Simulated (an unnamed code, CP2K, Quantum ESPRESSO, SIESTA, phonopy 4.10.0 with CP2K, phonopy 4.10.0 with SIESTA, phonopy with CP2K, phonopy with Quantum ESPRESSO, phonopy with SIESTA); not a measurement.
# SiS2 (I-42d): modes at Γ in several programs, part 4 of 4

Aim: the zone-centre modes of SiS2 (I-42d) from the forces on displaced atoms, in more than one program.

unnamed code; DFT LDA, scalar-relativistic, plane waves, PAW (first level; the others are named where they enter).

So far, highest optical zone-centre mode (no LO-TO term) (cm⁻¹): step 5 (linear response in the unnamed code, LDA) 548; step 8 (from forces to phonons, Quantum ESPRESSO LDA) 547; step 12 (force constants by phonopy, CP2K LDA DZVP-MOLOPT-SR-GTH) 553; step 16 (from forces to phonons, SIESTA LDA SZP) 549.

**17. The two compared: unnamed-code LDA and SIESTA LDA SZP**

Modes are paired by rank here, not by symmetry.

Numbers from this step:

```yaml
root_mean_square_difference: 16.76 cm⁻¹
largest_difference: 39.57 cm⁻¹
```

The 12 of 15 modes that differ most. Frequencies side by side:

| q (reciprocal lattice) | mode | unnamed-code LDA (cm⁻¹) | SIESTA LDA SZP (cm⁻¹) |
| --- | --- | --- | --- |
| 0 0 0 | 4 | 118.8 | 121.4 |
| 0 0 0 | 5 | 118.8 | 121.4 |
| 0 0 0 | 7 | 200.2 | 184.5 |
| 0 0 0 | 8 | 227.3 | 212 |
| 0 0 0 | 9 | 227.3 | 212 |
| 0 0 0 | 10 | 274.9 | 272.2 |
| 0 0 0 | 11 | 320.1 | 317.9 |
| 0 0 0 | 12 | 401.9 | 362.3 |
| 0 0 0 | 13 | 459.1 | 430.6 |
| 0 0 0 | 14 | 486.2 | 472.1 |
| 0 0 0 | 15 | 495.2 | 472.1 |
| 0 0 0 | 16 | 495.2 | 476.4 |

The largest difference on the solved modes is 39.6 cm⁻¹, 7.2 % of the first level's highest frequency, between 402 and 362 cm⁻¹ as paired by rank.

**18. Atoms to rest in the given cell, CP2K GFN1-xTB**

The cell is kept, and the atoms are brought to rest at this level, so that the force constants belong to its own geometry. Extended tight binding keeps a minimal basis and fitted matrix elements, to save cost against DFT; its parameters were fitted to molecules.

This step: GFN1-xTB tight binding, periodic (CP2K 2026.2).

Contents of relax.py:

```python
import os
import numpy as np
from ase.io import read, write
from ase.calculators.cp2k import CP2K
from ase.constraints import FixSymmetry
from ase.optimize import BFGS

INP = '''&FORCE_EVAL
 &DFT
  &QS
   METHOD xTB
   EPS_DEFAULT 1E-12
   &XTB
    GFN_TYPE 1
    DO_EWALD T
    CHECK_ATOMIC_CHARGES F
   &END
  &END
  &POISSON
   &EWALD
    EWALD_TYPE SPME
    ALPHA 1.0
    GMAX 75
   &END
  &END
  &KPOINTS
   SCHEME MONKHORST-PACK 6 6 6
   GAMMA_CENTERED T
  &END
  &SCF
   EPS_SCF 1E-6
   SCF_GUESS ATOMIC
   ADDED_MOS 12
   &DIAGONALIZATION
   &END
   &MIXING
    METHOD BROYDEN_MIXING
    ALPHA 0.2
    NBUFFER 10
   &END
   &SMEAR
    METHOD FERMI_DIRAC
    ELECTRONIC_TEMPERATURE 300
   &END
  &END
 &END
&END'''

def calculator(label):
    return CP2K(command='mpirun -n 4 cp2k.psmp -s', label=label, xc=None, basis_set=None, basis_set_file=None, potential_file=None,
                pseudo_potential=None, cutoff=None, max_scf=200, poisson_solver=None, stress_tensor=False, print_level='MEDIUM', inp=INP)

atoms = read('POSCAR')
atoms.set_constraint(FixSymmetry(atoms, symprec=1e-3))
atoms.calc = calculator('relax')
opt = BFGS(atoms, trajectory='relax.traj')
if not opt.run(fmax=0.002, steps=80):
    raise RuntimeError('relaxation not converged')
print('cell', atoms.cell.cellpar().round(4), 'volume per atom', round(atoms.get_volume() / len(atoms), 4))
```

Contents of POSCAR:

```
Si S 
 1.0000000000000000
    -2.6856693278212829    2.6856693278212829    4.3090629608619215
     2.6856693278212829   -2.6856693278212829    4.3090629608619215
     2.6856693278212829    2.6856693278212829   -4.3090629608619215
 Si  S  
   2   4
Direct
  0.0000000000000000 -0.0000000000000000  0.0000000000000000
  0.7500000000000001  0.2500000000000001  0.5000000000000001
  0.3750000000000000  0.3580882242091274  0.4830882242091274
  0.6419117757908727  0.1249999999999999  0.0169117757908725
  0.8749999999999999  0.8919117757908723  0.5169117757908724
  0.1080882242091273  0.6249999999999999  0.9830882242091274
```

Started as:

```sh
$ python relax.py
```

The program printed:

```text
[clock times left out]
Step          Energy          fmax
BFGS:    0     -515.281422        0.325783
BFGS:    1     -515.286938        0.267016
BFGS:    2     -515.298081        0.004928
BFGS:    3     -515.298087        0.000066
cell [  5.744    5.744    5.744  124.248  124.248   82.7874] volume per atom 20.7203
```

The steps of the relaxation:

| step | energy less that of the first step (eV) | largest force (eV/Å) |
| --- | --- | --- |
| 1 | 0.0000 | 0.3258 |
| 2 | -0.0055 | 0.2670 |
| 3 | -0.0167 | 0.0049 |
| 4 | -0.0167 | 0.0001 |

The atoms that moved most (Å):

| atom | dx | dy | dz | length |
| --- | --- | --- | --- | --- |
| S6 | 0.000 | -0.025 | 0.000 | 0.025 |
| S5 | 0.025 | 0.000 | 0.000 | 0.025 |
| S4 | 0.000 | 0.025 | 0.000 | 0.025 |
| S3 | -0.025 | 0.000 | 0.000 | 0.025 |

Final coordinates:

```
Si S
1.0
    -2.68567    2.68567    4.30906
     2.68567   -2.68567    4.30906
     2.68567    2.68567   -4.30906
Si S
2 4
Direct
  0.00000 0.00000 0.00000
  0.75000 0.25000 0.50000
  0.37500 0.35336 0.47836
  0.64664 0.12500 0.02164
  0.87500 0.89664 0.52164
  0.10336 0.62500 0.97836
```

The free energy falls by 2.8 meV an atom, and the optimiser's largest gradient ends at 6.6e-5 eV/Å.

**19. Forces on displaced atoms, CP2K GFN1-xTB**

Contents of forces.py:

```python
import os
import numpy as np
from ase.io import read, write
from ase.calculators.cp2k import CP2K
from glob import glob

INP = '''&FORCE_EVAL
 &DFT
  &QS
   METHOD xTB
   EPS_DEFAULT 1E-12
   &XTB
    GFN_TYPE 1
    DO_EWALD T
    CHECK_ATOMIC_CHARGES F
   &END
  &END
  &POISSON
   &EWALD
    EWALD_TYPE SPME
    ALPHA 1.0
    GMAX 75
   &END
  &END
  &KPOINTS
   SCHEME MONKHORST-PACK 6 6 6
   GAMMA_CENTERED T
  &END
  &SCF
   EPS_SCF 1E-6
   SCF_GUESS ATOMIC
   ADDED_MOS 12
   &DIAGONALIZATION
   &END
   &MIXING
    METHOD BROYDEN_MIXING
    ALPHA 0.2
    NBUFFER 10
   &END
   &SMEAR
    METHOD FERMI_DIRAC
    ELECTRONIC_TEMPERATURE 300
   &END
  &END
 &END
&END'''

def calculator(label):
    return CP2K(command='mpirun -n 4 cp2k.psmp -s', label=label, xc=None, basis_set=None, basis_set_file=None, potential_file=None,
                pseudo_potential=None, cutoff=None, max_scf=200, poisson_solver=None, stress_tensor=False, print_level='MEDIUM', inp=INP)

forces = []
for name in sorted(glob('POSCAR-*')):
    atoms = read(name, format='vasp')
    atoms.calc = calculator(name.replace('POSCAR', 'disp'))
    forces.append(atoms.get_forces())
    print(name, 'energy', round(atoms.get_potential_energy(), 6), 'eV  largest force', round(float(abs(forces[-1]).max()), 5), 'eV/A', flush=True)
    atoms.calc.close()
np.save('forces.npy', np.array(forces))
```

Contents of POSCAR:

```
Si S 
 1.0000000000000000
    -2.6856692999999998    2.6856692999999998    4.3090630000000001
     2.6856692999999998   -2.6856693000000003    4.3090630000000001
     2.6856692999999998    2.6856693000000003   -4.3090630000000001
 Si  S  
   2   4
Direct
  0.0000000000000000 -0.0000000000000000  0.0000000000000000
  0.7499999999999999  0.2500000000000001  0.5000000000000000
  0.3749999999999999  0.3533562000000001  0.4783562000000000
  0.6466438000000000  0.1250000000000000  0.0216438000000000
  0.8749999999999996  0.8966438000000002  0.5216438000000000
  0.1033561999999997  0.6250000000000001  0.9783562000000000
```

Contents of displace.py:

```python
import phonopy
from phonopy.interface.calculator import read_crystal_structure, write_supercells_with_displacements

cell, info = read_crystal_structure('POSCAR', interface_mode='vasp')
ph = phonopy.Phonopy(cell, supercell_matrix=[1, 1, 1], primitive_matrix='P')
ph.generate_displacements(distance=0.03)
write_supercells_with_displacements('vasp', ph.supercell, ph.supercells_with_displacements)
ph.save('phonopy_disp.yaml')
print(len(ph.supercells_with_displacements), 'displaced supercells of', len(ph.supercell), 'atoms')
```

Started as:

```sh
$ python displace.py
$ python forces.py
```

The program printed:

```text
POSCAR-001 energy -515.289841 eV  largest force 0.35528 eV/A
POSCAR-002 energy -515.289106 eV  largest force 0.38802 eV/A
POSCAR-003 energy -515.289543 eV  largest force 0.42632 eV/A
POSCAR-004 energy -515.290221 eV  largest force 0.38363 eV/A
POSCAR-005 energy -515.295714 eV  largest force 0.19737 eV/A
POSCAR-006 energy -515.295759 eV  largest force 0.19636 eV/A
```

Numbers from this step:

```yaml
net_force_left_over_by_displaced_cell: 0, 0, 0, 0, 0, 0 eV/Å
```

The largest force components lie between 0.20 and 0.43 eV/Å.

**20. From forces to phonons, CP2K GFN1-xTB**

Contents of phonons.py:

```python
import numpy as np
import phonopy

ph = phonopy.load('phonopy_disp.yaml', produce_fc=False, is_nac=False)
f = np.load('forces.npy')
ph.forces = f - f.mean(axis=1, keepdims=True)
ph.produce_force_constants()
ph.symmetrize_force_constants()
ph.run_qpoints([[0, 0, 0]])
print('THz', np.round(ph.qpoints.frequencies[0], 3))
ph.set_irreps([0, 0, 0], degeneracy_tolerance=0.05)
ph.show_irreps()
```

Started as:

```sh
$ python phonons.py
```

The program printed:

```text
THz [-0.    -0.     0.     3.813  3.813  4.94   6.061  7.107  7.107  7.156
  9.988 14.415 15.182 16.07  16.523 16.523 17.967 17.967]

-------------------------------
  Irreducible representations
-------------------------------
q-point: [0. 0. 0.]
Point group: -42m
Point group at q-point: -42m

Original rotation matrices:

     1         2         3         4         5         6
 --------  --------  --------  --------  --------  --------
  1  0  0   0 -1  0   0  1 -1  -1  0  1  -1  0  0   0  1  0
  0  1  0   0 -1  1   1  0 -1  -1  0  0  -1  0  1   1  0  0
  0  0  1   1 -1  0   0  0 -1  -1  1  0  -1  1  0   0  0  1

     7         8
 --------  --------
  0 -1  1   1  0 -1
  0 -1  0   0  1 -1
  1 -1  0   0  0 -1

Transformation matrix:

-0.500  0.500  0.500
 0.500 -0.500  0.500
 0.500  0.500 -0.500

Rotation matrices after transformation matrix:

     E        S4        C2z       S4        C2'       sgd
 --------  --------  --------  --------  --------  --------
  1  0  0   0  1  0  -1  0  0   0 -1  0   1  0  0   0  1  0
  0  1  0  -1  0  0   0 -1  0   1  0  0   0 -1  0   1  0  0
  0  0  1   0  0 -1   0  0  1   0  0 -1   0  0 -1   0  0  1

    C2'       sgd
 --------  --------
 -1  0  0   0 -1  0
  0  1  0  -1  0  0
  0  0 -1   0  0  1

Character table:

  1 (  -0.000): Not found. Try adjusting tolerance value in IRREPS.
    ( 3,   0.0) ( 1, 180.0) ( 1, 180.0) ( 1, 180.0) ( 1, 180.0) ( 1,   0.0)
    ( 1, 180.0) ( 1,   0.0)

  4 (   3.813): E
    ( 2,   0.0) ( 0,   0.0) ( 2, 180.0) ( 0,   0.0) ( 0,   0.0) ( 0,   0.0)
    ( 0,   0.0) ( 0,   0.0)

  6 (   4.940): A2
    ( 1,   0.0) ( 1,   0.0) ( 1,   0.0) ( 1,   0.0) ( 1, 180.0) ( 1, 180.0)
    ( 1, 180.0) ( 1, 180.0)

  7 (   6.061): B2
[...]
8 (   7.107): Not found. Try adjusting tolerance value in IRREPS.
[...]
11 (   9.988): A1
[...]
12 (  14.415): A2
[...]
13 (  15.182): B2
[...]
14 (  16.070): B1
[...]
15 (  16.523): E
    ( 2,   0.0) ( 0,   0.0) ( 2, 180.0) ( 0,   0.0) ( 0,   0.0) ( 0,   0.0)
    ( 0,   0.0) ( 0,   0.0)

 17 (  17.967): E
    ( 2,   0.0) ( 0,   0.0) ( 2, 180.0) ( 0,   0.0) ( 0,   0.0) ( 0,   0.0)
    ( 0,   0.0) ( 0,   0.0)
```

Numbers from this step:

| Quantity | Value |
| --- | --- |
| highest optical zone-centre mode (no LO-TO term) | 599.3 cm⁻¹ |
| lowest optical zone-centre mode | 127.2 cm⁻¹ |

No LO-TO term; unit eigenvectors of the mass-weighted matrix. Modes at Γ, with each element's share of the kinetic energy:

| mode | frequency (cm⁻¹) | Si % | S % |
| --- | --- | --- | --- |
| 1 | 0.0 | 30 | 70 |
| 2 | 0.0 | 30 | 70 |
| 3 | 0.0 | 30 | 70 |
| 4 | 127.2 | 4 | 96 |
| 5 | 127.2 | 4 | 96 |
| 6 | 164.8 | 0 | 100 |
| 7 | 202.2 | 29 | 71 |
| 8 | 237.1 | 42 | 58 |
| 9 | 237.1 | 42 | 58 |
| 10 | 238.7 | 36 | 64 |
| 11 | 333.1 | 0 | 100 |
| 12 | 480.8 | 0 | 100 |
| 13 | 506.4 | 41 | 59 |
| 14 | 536.0 | 64 | 36 |
| 15 | 551.2 | 54 | 46 |
| 16 | 551.2 | 54 | 46 |
| 17 | 599.3 | 69 | 31 |
| 18 | 599.3 | 69 | 31 |

The highest optical mode goes from 548 cm⁻¹ in the first level to 599 cm⁻¹ in the same cell, which was relaxed with LDA and not with GFN1-xTB.

**21. Side by side: unnamed-code LDA and CP2K GFN1-xTB**

Modes are paired by rank here, not by symmetry.

Numbers from this step:

| Quantity | Value |
| --- | --- |
| root-mean-square difference | 40.32 cm⁻¹ |
| largest difference | 78.96 cm⁻¹ |

The 12 of 15 modes that differ most. Frequencies side by side:

| q (reciprocal lattice) | mode | unnamed-code LDA (cm⁻¹) | CP2K GFN1-xTB (cm⁻¹) |
| --- | --- | --- | --- |
| 0 0 0 | 4 | 118.8 | 127.2 |
| 0 0 0 | 8 | 227.3 | 237.1 |
| 0 0 0 | 9 | 227.3 | 237.1 |
| 0 0 0 | 10 | 274.9 | 238.7 |
| 0 0 0 | 11 | 320.1 | 333.1 |
| 0 0 0 | 12 | 401.9 | 480.8 |
| 0 0 0 | 13 | 459.1 | 506.4 |
| 0 0 0 | 14 | 486.2 | 536 |
| 0 0 0 | 15 | 495.2 | 551.1 |
| 0 0 0 | 16 | 495.2 | 551.1 |
| 0 0 0 | 17 | 547.7 | 599.3 |
| 0 0 0 | 18 | 547.7 | 599.3 |

The largest difference on the solved modes is 79.0 cm⁻¹, 14 % of the first level's highest frequency, between 402 and 481 cm⁻¹ as paired by rank.

**22. All levels side by side**

Results are set side by side.

Optical modes at the zone centre, no LO-TO term. Levels:

| level | volume (Å³/atom) | highest (cm⁻¹) | median (cm⁻¹) | lowest optical (cm⁻¹) | imaginary modes | CPU time (s) |
| --- | --- | --- | --- | --- | --- | --- |
| unnamed-code LDA | 20.72 | 547.7 | 320.1 | 118.8 | 0 | 244.3 |
| Quantum ESPRESSO LDA PseudoDojo 42 | 20.72 | 546.9 | 319.2 | 119.1 | 0 | - |
| CP2K LDA DZVP-MOLOPT-SR-GTH 800 | 20.72 | 553 | 322.6 | 123.6 | 0 | - |
| SIESTA LDA SZP | 20.72 | 548.8 | 317.9 | 121.4 | 0 | - |
| CP2K GFN1-xTB | 20.72 | 599.3 | 333.1 | 127.2 | 0 | - |

The highest mode spans 546.9 to 599.3 cm⁻¹ over the rows.

**23. Summary of results**

```yaml
space_group_after_relaxation: I-42d
volume_per_atom: 20.7 Å³
gap_on_the_k_mesh: 2.62 eV
highest_and_lowest_optical_mode_dft_lda: 548 and 119 cm⁻¹
highest_and_lowest_optical_mode_quantum_espresso_lda_pseudodojo_42: 547 and 119 cm⁻¹
highest_and_lowest_optical_mode_cp2k_lda_dzvp_molopt_sr_gth_800: 553 and 124 cm⁻¹
highest_and_lowest_optical_mode_siesta_lda_szp: 549 and 121 cm⁻¹
highest_and_lowest_optical_mode_cp2k_gfn1_xtb: 599 and 127 cm⁻¹
highest_optical_zone_centre_mode_no_lo_to_term_first_level: 547.7 cm⁻¹
```

**Reading.** With unnamed-code LDA the optical modes of SiS2 at the zone centre run from 119 to 548 cm⁻¹, so it is stable at Γ. Without the LO-TO term the highest polar mode is the transverse one. In the first level's cell, Quantum ESPRESSO LDA PseudoDojo 42 misses unnamed-code LDA by 0.11 %, and CP2K GFN1-xTB, the farthest, misses it by 7.4 % of its highest frequency (root mean square). Of the further levels Quantum ESPRESSO LDA PseudoDojo 42 and CP2K LDA DZVP-MOLOPT-SR-GTH 800 stand closest, 1.0 % apart by the same measure. Where modes are paired by rank, a crossing of modes can hide larger changes than these shares show. No row of the table has an imaginary mode at the zone centre; other wavevectors were not solved. No LO-TO term was added to the displaced-cell results, so polar modes near Γ lack their splitting. Fitted and semiempirical models are trusted only near the systems that they were fitted to. These are harmonic frequencies at zero temperature: anharmonic shifts and linewidths and thermal expansion are left out.

[Host names and launcher messages were left out of these logs when they were recorded.]

[Logs are printed without paths, hosts, clocks, repeated set-up lines and the standing remarks that a program may print on its own settings, such as how far it seeks lower states.]

[Hosts, paths, dates, database ids (printed as entryN), source tags and the programs' standing remarks are cut or masked in the printed files.]

[This study's Quantum ESPRESSO runs used version 7.5.]
